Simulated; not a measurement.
# PbF2 (Pnma): band gap by G0W0 on PBE, part 2 of 2

How far does one-shot GW move the PBE gap of PbF2 (Pnma)?

PBE, then G0W0 on it, plane waves, PAW. Known limits of the many-body steps: finite bands, screening cutoff and k mesh; no spin-orbit coupling in G0W0.

So far. Step 2 (The PBE band structure): Over mesh and path the gap is 4.227 eV, from k = Γ to k = (0.000, 0.500, 0.500). The least direct gap found is 4.315 eV, at k = Γ.

The database entry behind the starting cell differs from later determinations by our own check (about 0.2 % short), so it need not match the best structure at ambient conditions.

In doubt: masses and optical values from hybrid runs of this build are listed as unsure (in some of the runs), which bears on the screening that GW takes from such a start.

## (3) The quasiparticle correction

G0W0 replaces the xc potential by a self-energy built once from the orbitals of the start. Levels are corrected in the window of bands that the input names, at points of the mesh.

This step: G0W0 on PBE, plane waves, PAW.

The input, input.yaml:

```yaml
crystal:
  lattice:
    - [6.42689, 0.0, 0.0]
    - [0.0, 3.89098, 0.0]
    - [0.0, 0.0, 7.63574]
  atoms:
    - { symbol: Pb, position: [0.756, 0.75, 0.103] }
    - { symbol: Pb, position: [0.244, 0.25, 0.897] }
    - { symbol: Pb, position: [0.744, 0.25, 0.603] }
    - { symbol: Pb, position: [0.256, 0.75, 0.397] }
    - { symbol: F, position: [0.142, 0.75, 0.085] }
    - { symbol: F, position: [0.858, 0.25, 0.915] }
    - { symbol: F, position: [0.358, 0.25, 0.585] }
    - { symbol: F, position: [0.642, 0.75, 0.415] }
    - { symbol: F, position: [0.551, 0.75, 0.814] }
    - { symbol: F, position: [0.449, 0.25, 0.186] }
    - { symbol: F, position: [0.949, 0.25, 0.314] }
    - { symbol: F, position: [0.051, 0.75, 0.686] }
kpoints:
  mp_grid: { grid: [2, 4, 2] }
hamiltonian:
  xc: pbe
scf:
  occupations: { method: fixed }
gw:
  n_empty_bands: 796
  ecut_chi: 150.0
  qp_bands: [v4, c4]
  qp_kpoints: band_edges
  screening: { model: contour_deformation }
```

Started as:

```bash
$ dft run input.yaml --threads 3 --pin off --max-ram 64512MiB --backend cuda --events-out ev --progress --plain --runs-dir out --devices 1 --max-vram 24GiB  # rebuilt from the run's record
```

Numbers of over 12 decimals in the logs are rounded to 6 here.

Output:

```text
GPUs: using 1 of 1 available (devices: 1).
[...]
GPU FFT provider: cuFFT
GPU libraries: cuBLAS 13.8.2, cuFFT 12.4.0, cuSOLVER 12.3.4
Crystal: 12 atoms, lattice volume = 190.946 Å³
Basis set: ecut = 420 eV, 3749 PW (Γ)
Bands: 68, of which v1, the nominal top of the filled ones, is band 56 counted from 1 (55 counted from 0)
Symmetry: 8 space group operations
[...]
k-points: 12 of 16
[...]
GPU buffer pool allocated for 65610 grid points (all kernels)
[...]
SCF iter   1: F=—  HF=-54098.146860 eV  |F-HF|=—  |Δ(HF+E_count)|=         —  Δρ=1.03e-3  dr2=9.73e-4  ethr=1.77e-3  ⟨swp⟩=5.0  Hψ=2636  notcnv=0  defer=108
[...]
SCF iter   7: F=-54098.151069 eV  HF=-54098.151069 eV  |F-HF|=2.80e-8  |Δ(HF+E_count)|=   1.01e-7  Δρ=6.71e-6  dr2=6.68e-8  ethr=8.93e-11  ⟨swp⟩=8.2  Hψ=3463  notcnv=0
SCF 1 converged in 7 iterations: F = -54098.151069 eV  dr2 = 6.68e-8
[...]
NSCF: frozen V_eff on 12 k-points
the band table was solved once the SCF had ended and its energy, with any forces and stress, was formed, with the checks that follow a solve (3302 applications of the Hamiltonian). They found nothing against the state; the energy, forces and stress were not computed again (output.eigenvalues in the input reference)
[...]
G₀W₀ screening: q 1/12
[... further progress lines ...]
SCF converged after 7 iterations
Free energy (F): -54098.151069 eV
[...]
Internal energy: -54098.151069 eV  (E = F + TS)
E sigma→0 (E₀):  -54098.151069 eV
Fermi energy:    6.109558 eV
[...]
--- Band table (eV; the first three rows and the last of 12) ---
  k-point 0: bands = [... 52 lower, 4.6717, 5.6380, 5.7997, 6.1096, 10.4249, 11.1862, 12.0948, 12.1099, ... 8 higher]
  k-point 1: bands = [... 52 lower, 5.1438, 5.1438, 5.8902, 5.8902, 11.0719, 11.0719, 12.2902, 12.2902, ... 8 higher]
  k-point 2: bands = [... 52 lower, 5.1437, 5.4260, 5.7353, 5.8788, 10.9268, 11.7795, 11.7879, 12.0439, ... 8 higher]
  k-point 11: bands = [... 52 lower, 5.6326, 5.6326, 5.6326, 5.6326, 10.7036, 10.7036, 10.7036, 10.7036, ... 8 higher]
--- G₀W₀: contour deformation, 6 samples at zero and on the imaginary axis and 1 off it, 16 q-points, 796 empty bands' worth ---
  eigenvalues of the whole cell's RPA ε∞ on this k-mesh (on a slab, of 1 + 4πα/V) = 3.5217, 3.5779, 3.6042; static W/v taken at q = 0 is 0.280607
  gw.qp_kpoints: band_edges: 12 of 12 stored k-points solved, in 1 pass; an edge of the gap read off the rows below is read off those points alone
    ik  band        ε_KS         Σx   Σc(E_QP)       V_xc       Z   E_QP_lin       E_QP  E_QP is
     0    53      4.6717   -30.9146     6.4453   -23.2775  0.7143     3.4486     3.4798  root
     0    54      5.6380   -27.4591     4.0028   -22.3171  0.7624     4.4797     4.4989  root
     0    55      5.7997   -27.9641     4.1043   -22.7371  0.7593     4.6583     4.6771  root
     0    56      6.1096   -28.3174     3.9898   -23.2851  0.7612     5.0519     5.0671  root
     0    57     10.4249   -11.1344    -3.0255   -14.8586  0.8214    11.1279    11.1237  root
     0    58     11.1862   -10.2402    -3.3675   -14.3169  0.8279    11.9000    11.8954  root
     0    59     12.0948    -9.6924    -3.6529   -14.1398  0.8185    12.8965    12.8894  root
     0    60     12.1099   -11.1365    -3.4425   -15.4046  0.8182    12.9425    12.9355  root
     1    53      5.1438   -29.3823     5.2054   -23.0477  0.7389     3.9918     4.0146  root
     1    54      5.1438   -29.3823     5.2054   -23.0477  0.7389     3.9918     4.0146  root
     1    55      5.8902   -27.6929     3.9190   -22.6667  0.7629     4.7654     4.7830  root
     1    56      5.8902   -27.6929     3.9190   -22.6667  0.7629     4.7654     4.7830  root
     1    57     11.0719   -11.0904    -3.1849   -15.0325  0.8178    11.8346    11.8291  root
     1    58     11.0719   -11.0904    -3.1849   -15.0325  0.8178    11.8346    11.8291  root
     1    59     12.2902    -9.6652    -3.7309   -14.1726  0.8249    13.0732    13.0667  root
     1    60     12.2902    -9.6652    -3.7309   -14.1726  0.8249    13.0732    13.0667  root
     2    53      5.1437   -29.5205     5.3568   -23.0339  0.7359     3.9907     4.0139  root
     2    54      5.4260   -27.4589     4.1003   -22.1845  0.7602     4.2306     4.2519  root
     2    55      5.7353   -27.3282     3.8398   -22.3676  0.7641     4.5964     4.6145  root
     2    56      5.8788   -27.6679     3.9036   -22.6590  0.7638     4.7561     4.7735  root
     2    57     10.9268   -10.4365    -3.3119   -14.4884  0.8231    11.6720    11.6668  root
     2    58     11.7795   -11.0579    -3.3695   -15.2357  0.8178    12.5945    12.5877  root
     2    59     11.7879    -9.6490    -3.6796   -14.0957  0.8231    12.5612    12.5549  root
     2    60     12.0439   -10.5412    -3.5344   -14.8958  0.8181    12.8713    12.8640  root
     3    53      5.4941   -28.7581     4.6631   -22.9859  0.7490     4.3651     4.3850  root
     3    54      5.4941   -28.7581     4.6631   -22.9859  0.7490     4.3651     4.3850  root
     3    55      5.7345   -27.8181     4.0528   -22.6357  0.7615     4.5862     4.6050  root
     3    56      5.7345   -27.8181     4.0528   -22.6357  0.7615     4.5862     4.6050  root
     3    57     11.5267    -9.9082    -3.5655   -14.2243  0.8252    12.2829    12.2772  root
     3    58     11.5267    -9.9082    -3.5655   -14.2243  0.8252    12.2829    12.2772  root
     3    59     11.6180   -11.3333    -3.2949   -15.4473  0.8131    12.4441    12.4371  root
     3    60     11.6180   -11.3333    -3.2949   -15.4473  0.8131    12.4441    12.4371  root
     4    53      5.1673   -27.3874     4.1858   -21.9984  0.7595     3.9412     3.9641  root
     4    54      5.1673   -27.3874     4.1858   -21.9984  0.7595     3.9412     3.9641  root
     4    55      5.9906   -28.5653     4.2149   -23.2795  0.7581     4.9031     4.9198  root
     4    56      5.9906   -28.5653     4.2149   -23.2795  0.7581     4.9031     4.9198  root
     4    57     10.6490   -10.5313    -3.2074   -14.4397  0.8238    11.3545    11.3501  root
     4    58     10.6490   -10.5313    -3.2074   -14.4397  0.8238    11.3545    11.3501  root
     4    59     11.5118   -11.0066    -3.3894   -15.2274  0.8168    12.3503    12.3432  root
     4    60     11.5118   -11.0066    -3.3894   -15.2274  0.8168    12.3503    12.3432  root
[...]
10    57     10.7490   -10.8164    -3.1768   -14.7219  0.8208    11.4825    11.4777  root
    10    58     10.7490   -10.8164    -3.1768   -14.7219  0.8208    11.4825    11.4777  root
    10    59     10.7490   -10.8164    -3.1768   -14.7219  0.8208    11.4825    11.4777  root
    10    60     10.7490   -10.8164    -3.1768   -14.7219  0.8208    11.4825    11.4777  root
    11    53      5.6326   -27.8925     4.1243   -22.6292  0.7599     4.4741     4.4937  root
    11    54      5.6326   -27.8925     4.1243   -22.6292  0.7599     4.4741     4.4937  root
    11    55      5.6326   -27.8925     4.1243   -22.6292  0.7599     4.4741     4.4937  root
    11    56      5.6326   -27.8925     4.1243   -22.6292  0.7599     4.4741     4.4937  root
    11    57     10.7036   -11.1269    -3.1064   -14.9652  0.8197    11.4403    11.4355  root
    11    58     10.7036   -11.1269    -3.1064   -14.9652  0.8197    11.4403    11.4355  root
    11    59     10.7036   -11.1269    -3.1064   -14.9652  0.8197    11.4403    11.4355  root
    11    60     10.7036   -11.1269    -3.1064   -14.9652  0.8197    11.4403    11.4355  root
```

Run time: 29 s. Hardware: 1 × NVIDIA H100 80GB HBM3 (shared by 3 runs) with 3 threads of AMD EPYC 7R13 (Zen 3), shared host; peak memory 2.9 GiB.

This step gave:

* bands summed: 852
* RPA ε∞ on this mesh (eigenvalues): 3.522, 3.578, 3.604
* plane waves in the screening matrix: 789
* q-points in the mesh: 16
* G0W0 gap over the corrected points: 5.937 eV
* k of the valence top: 0, 0, 0
* k of the conduction bottom: 0, -0.5, -0.5
* starting gap on the mesh: 4.228 eV
* Z at the valence top: 0.7612
* Z at the conduction bottom: 0.8271
* least direct G0W0 gap over the corrected points: 6.057 eV

Over all 12 irreducible mesh points the G0W0 gap is 5.937 eV, from k = Γ to k = (0.000, -0.500, -0.500). The PBE gap of this run on the mesh is 4.228 eV. The two states that bound the G0W0 gap lie that far apart at the start, so the correction of the gap is 5.937 − 4.228 = +1.709 eV. The start of this run differs from the step before in mesh (4×6×4 and 2×4×2).

Labels follow the order of the start: v1 is the top filled band, c1 the lowest empty one; levels that stay degenerate share a row, the window can cut a multiplet, doubted levels are not marked in this list, bands outside the window were not corrected, and the list may be a part of the corrected levels. The levels before and after the correction (eV, zero at the valence-band top of each column):

|  | conduction bottom | valence top |
| --- | --- | --- |
| Kohn-Sham | 4.23 | 0.00 |
| G0W0 | 5.94 | 0.00 |

|  | level | occupation | energy (eV) |
| --- | --- | --- | --- |
| Kohn-Sham | Γ v3 | 2 | -0.472 |
| Kohn-Sham | Γ v2 | 2 | -0.310 |
| Kohn-Sham | Γ v1 | 2 | 0.000 |
| Kohn-Sham | Γ c1 | 0 | 4.315 |
| Kohn-Sham | Γ c2 | 0 | 5.077 |
| Kohn-Sham | Γ c3 | 0 | 5.985 |
| Kohn-Sham | (0 -0.5 -0.5) v3 | 2 | -0.536 |
| Kohn-Sham | (0 -0.5 -0.5) v2-v1 | 2 | -0.195 |
| Kohn-Sham | (0 -0.5 -0.5) c1-c2 | 0 | 4.228 |
| Kohn-Sham | (0 -0.5 -0.5) c3 | 0 | 5.784 |
| G0W0 | Γ v3 | 2 | -0.568 |
| G0W0 | Γ v2 | 2 | -0.390 |
| G0W0 | Γ v1 | 2 | 0.000 |
| G0W0 | Γ c1 | 0 | 6.057 |
| G0W0 | Γ c2 | 0 | 6.828 |
| G0W0 | Γ c3 | 0 | 7.822 |
| G0W0 | (0 -0.5 -0.5) v3 | 2 | -0.635 |
| G0W0 | (0 -0.5 -0.5) v2-v1 | 2 | -0.239 |
| G0W0 | (0 -0.5 -0.5) c1-c2 | 0 | 5.937 |
| G0W0 | (0 -0.5 -0.5) c3 | 0 | 7.715 |

The parts of the quasiparticle energy for the two states that bound the G0W0 gap, in eV on the run's own scale (QP = start + Σx + Σc − Vxc, with Σc at the quasiparticle energy):

| edge | k | band | start | Σx | Σc | Vxc | Z | QP |
| --- | --- | --- | --- | --- | --- | --- | --- | --- |
| valence top | Γ | 56 | 6.110 | −28.317 | 3.990 | −23.285 | 0.761 | 5.067 |
| conduction bottom | (0.000, -0.500, -0.500) | 57 | 10.337 | −10.249 | −3.183 | −14.099 | 0.827 | 11.004 |

## (4) Spin-orbit coupling in PBE

This run has two-component orbitals with spin-orbit coupling.

This step: DFT, PBE with spin-orbit coupling, plane waves, PAW.

input.yaml, the sections that differ from step 3:

```yaml
kpoints:
  mp_grid: { grid: [4, 6, 4] }
  band_path:
    path:
      - [0.0, 0.0, 0.0]
      - [0.5, 0.0, 0.0]
      - [0.5, 0.5, 0.0]
      - [0.0, 0.5, 0.0]
      - [0.0, 0.0, 0.5]
      - [0.5, 0.0, 0.5]
      - [0.5, 0.5, 0.5]
      - [0.0, 0.5, 0.5]
    npoints: 1
scf:
  occupations: { method: fixed }
  n_extra_bands: 16
magnetization:
  noncollinear: true
  spin_orbit: true
output:
  forces: true
  stress: true
  eigenvalues: true
# crystal, hamiltonian: as in step 3
# gw: removed
```

Output:

```text
[...]
GPUs: using 1 of 1 available (devices: 1).
[...]
non-collinear run that drives no moment, with spin-orbit: no starting moment large enough to seed its density (crystal.atoms[].spin), no starting occupations that ask for one, no magnetisation constraint and no magnetic field, so the semilocal B_xc is pinned to zero
[...]
GPU FFT provider: cuFFT
GPU libraries: cuBLAS 13.8.2, cuFFT 12.4.0, cuSOLVER 12.3.4
Crystal: 12 atoms, lattice volume = 190.946 Å³
Basis set: ecut = 420 eV, 3749 PW (Γ), exchange–correlation on 90×54×108 points (8 copies of the dense FFT grid, shifted against one another)
Bands: 128, of which v1, the nominal top of the filled ones, is band 112 counted from 1 (111 counted from 0)
Symmetry: 8 space group operations + 8 with time reversal
[...]
k-points: 36 of 96
Projection manifold: j_resolved (fully-relativistic pseudo-atomic orbitals)
[...]
GPU buffer pool allocated for 65610 grid points (all kernels)
[...]
SCF iter   1: F=—  HF=-54254.415877 eV  |F-HF|=—  |Δ(HF+E_count)|=         —  Δρ=8.04e-2  dr2=1.03e1  dr2_m=0.00e0 (ungated)  ethr=3.10e-3  |M|=0.00e0 ∫|m|=0.00e0 μB  |m|>n=0.0e0 m-floor=0.0e0 τ_xc=0.0e0  β_m=0.30  ⟨swp⟩=5.0  Hψ=8840  notcnv=0  defer=328
[...]
spin=Noncollinear: Resta preconditioning applied to the charge; magnetization (m_x, m_y, m_z) channels mix plain (no charge-response kernel on spin).
[...]
site 10: m = (+0.0000, +0.0000, +0.0000) μB, |m| = 0.0000 μB  (R = 1.06 Å)
  site 11: m = (+0.0000, +0.0000, +0.0000) μB, |m| = 0.0000 μB  (R = 1.06 Å)
Free energy (F): -54251.476352 eV
[...]
Internal energy: -54251.476352 eV  (E = F + TS)
E sigma→0 (E₀):  -54251.476352 eV
Fermi energy:    6.089126 eV
[...]
--- Forces (eV/Å), atoms counted from 1 ---
  atom   1  Pb    -0.14282594     0.00000000    -0.02626264
  atom   2  Pb     0.14282594    -0.00000000     0.02626264
  atom   3  Pb     0.14282594    -0.00000000    -0.02626264
  atom   4  Pb    -0.14282594     0.00000000     0.02626264
  atom   5  F     -0.09459744    -0.00000000    -0.43167579
  atom   6  F      0.09459744     0.00000000     0.43167579
  atom   7  F      0.09459744    -0.00000000    -0.43167579
  atom   8  F     -0.09459744     0.00000000     0.43167579
  atom   9  F     -0.11685369     0.00000000     0.18172572
  atom  10  F      0.11685369    -0.00000000    -0.18172572
  atom  11  F      0.11685369     0.00000000     0.18172572
  atom  12  F     -0.11685369    -0.00000000    -0.18172572
  max |Σ_I F_I| component: 5.55e-17 eV/Å
--- Stress (GPa, compression-positive) ---
        1.941578      -0.000000       0.000000
       -0.000000       1.702336       0.000000
        0.000000       0.000000       1.532383
  P = ⅓ Tr σ = 1.7254 GPa (17.254 kbar)
--- Band table (eV; the first three rows and the last of 36) ---
  k-point 0: bands = [... 108 lower, 5.7817, 5.7817, 6.0891, 6.0891, 10.0151, 10.0151, 10.4791, 10.4791, ... 12 higher]
  k-point 1: bands = [... 108 lower, 5.8162, 5.8162, 5.9636, 5.9636, 10.1658, 10.1658, 10.6204, 10.6204, ... 12 higher]
  k-point 2: bands = [... 108 lower, 5.8727, 5.8727, 5.8727, 5.8727, 10.5032, 10.5032, 10.5032, 10.5032, ... 12 higher]
  k-point 35: bands = [... 108 lower, 5.6141, 5.6141, 5.6141, 5.6141, 10.2387, 10.2387, 10.2387, 10.2387, ... 12 higher]
[key lines of the parts left out:]
SCF converged after 9 iterations
Magnetization: |M| = 0.0000 μB,  M = (+0.0000, +0.0000, +0.0000) μB
```

Elapsed: 11 s, on 1 × NVIDIA H100 80GB HBM3 (shared by 3 runs) with 3 threads; peak memory 1.2 GiB; 20 s of CPU time.

Numbers from this step:

```yaml
pressure: 1.725 GPa
gap: 3.818 eV
valence_top_at: Γ
conduction_bottom_at: T
least_direct_gap: 3.926 eV
```

Over mesh and listed points the gap is 3.818 eV, from k = Γ to k = (0.000, 0.500, 0.500). The least direct gap found is 3.926 eV, at k = Γ. PBE+SOC against PBE: 3.818 − 4.227 = −0.409 eV, with the same mesh, set of files (read in its fully relativistic form for the spin-orbit run) and cutoff, and both edges at the same k points. The spin-orbit run sees mesh and listed points alone, so its gap is an upper bound: the coupling can move an edge off these points, and the change over the zone, its sign included where it is small, is not known.

## (5) The runs together

Each gap is the least one over the points named; times are wall times on shared hosts, not benchmarks. A G0W0 time includes the run's own self-consistent start. Runs with listed points see these and the mesh alone, so an edge that moves elsewhere is missed. Rows marked * are further runs, not shown as steps, whose inputs differ from the G0W0 step on the same start in the columns given; solver thresholds can differ too. Symmetry makes (0.000, 0.500, 0.500) and (0.000, -0.500, -0.500) one point.

| level | mesh | files, cutoff | bands summed, screening | points | gap (eV) | valence top | conduction bottom | least direct gap (eV) | time |
| --- | --- | --- | --- | --- | --- | --- | --- | --- | --- |
| PBE | 4×6×4 | soft_2 PAW, 420 eV | - | mesh and path | 4.227 | Γ | (0.000, 0.500, 0.500) | 4.315 | 13 s |
| PBE+SOC | 4×6×4 | soft_2 PAW, 420 eV | - | mesh and listed points | 3.818 | Γ | (0.000, 0.500, 0.500) | 3.926 | 11 s |
| G0W0@PBE* | 2×4×2 | soft_2 PAW, 420 eV | 337, 75 eV | all 12 irreducible mesh points | 5.897 | Γ | (0.000, -0.500, -0.500) | 6.015 | 18 s |
| G0W0@PBE | 2×4×2 | soft_2 PAW, 420 eV | 852, 150 eV | all 12 irreducible mesh points | 5.937 | Γ | (0.000, -0.500, -0.500) | 6.057 | 29 s |
| G0W0@PBE* | 2×4×2 | soft_2 PAW, 420 eV | 852, 150 eV, plasmon pole | all 12 irreducible mesh points | 5.928 | Γ | (0.000, -0.500, -0.500) | 6.053 | 48 s |

## (6) Outcome

```yaml
pbe_gap_over_mesh_and_path: 4.227 eV, from k = Γ to k = (0.000, 0.500, 0.500)
g0w0_pbe_gap_over_all_12_irreducible_mesh_points: 5.937 eV, from k = Γ to k = (0.000, -0.500, -0.500)
pbe_soc_gap_over_mesh_and_listed_points: 3.818 eV
gw_settings: 2×4×2 mesh, 796 empty bands, screening to 150 eV
known_limits: finite bands, screening cutoff and k mesh; no spin-orbit coupling in G0W0
```

What this shows: Over all 12 irreducible mesh points the G0W0 gap is 5.937 eV, from k = Γ to k = (0.000, -0.500, -0.500). The PBE gap of this run on the mesh is 4.228 eV. The two states that bound the G0W0 gap lie that far apart at the start, so the correction of the gap is 5.937 − 4.228 = +1.709 eV. The valence state moves by 5.067 − 6.110 = −1.043 eV and the conduction state by 11.004 − 10.337 = +0.667 eV, on the run's own scale; with 337 bands the edge states move by −0.831 and +0.838 eV, so the split between the edges depends on the bands and cutoff. Both edges that PBE shows over mesh and path lie at k points where levels were corrected. Levels at other points were not corrected, so a lower G0W0 gap elsewhere in the zone is not ruled out. From 337 bands and 75 eV to 852 bands and 150 eV the gap moves by 5.937 − 5.897 = +0.040 eV; bands and screening cutoff rise together, so their parts are not told apart. Two runs can't test a law of convergence, so the limit is not known. With the plasmon pole model in place of the contour deformation model and all else as in the G0W0@PBE row with 852 bands, the gap differs by 5.928 − 5.937 = −0.009 eV. G0W0 on other starts in this series, not shown as steps and not all at these settings: 6.663 eV on HSE06 (2×4×2, soft_2 PAW, 852 bands, 150 eV) and 5.970 eV on LDA (2×4×2, soft_2 PAW, 852 bands, 150 eV). PBE+SOC against PBE: 3.818 − 4.227 = −0.409 eV, with the same mesh, set of files (read in its fully relativistic form for the spin-orbit run) and cutoff, and both edges at the same k points. The spin-orbit run sees mesh and listed points alone, so its gap is an upper bound: the coupling can move an edge off these points, and the change over the zone, its sign included where it is small, is not known. What spin-orbit coupling does to the G0W0 levels was not computed, so no sum with the G0W0 gap is formed. The G0W0 runs are scalar-relativistic. No pair of G0W0 runs that differ in the mesh alone is shown (2×4×2 is a supercell whose nearest images lie 13 Å apart), so the error from the mesh is not known here. G0W0 is shown with one set of atomic data (soft_2 PAW), so the error from the files is not known here.

[Paths, hosts, dates, memory and timing lines, banners, echoed tables and standing remarks are left out of the program output.]

[Logs are printed without paths, hosts, clocks, repeated set-up lines and the standing remarks that a program may print on its own settings, such as how far it seeks lower states.]

[Runs of the session that timed out or met a known fault of the program may be left out.]

[Cells called generated may have been cut or substituted from an entry of the Crystallography Open Database or the Materials Project.]

[Hosts, paths, dates, database ids (printed as entryN), source tags and the programs' standing remarks are cut or masked in the printed files.]

[Where an RPA ε∞ is given, it is that of the G0W0 mesh and is not shown converged in it. Names of k-points follow the symmetry that the program found, which can be lower than the space group named. Band edges on a path are those of the sampled points; other points can move an edge, and change direct to indirect where valleys lie close.]

[Hybrid gaps are those of their k-mesh and are not shown converged in it.]
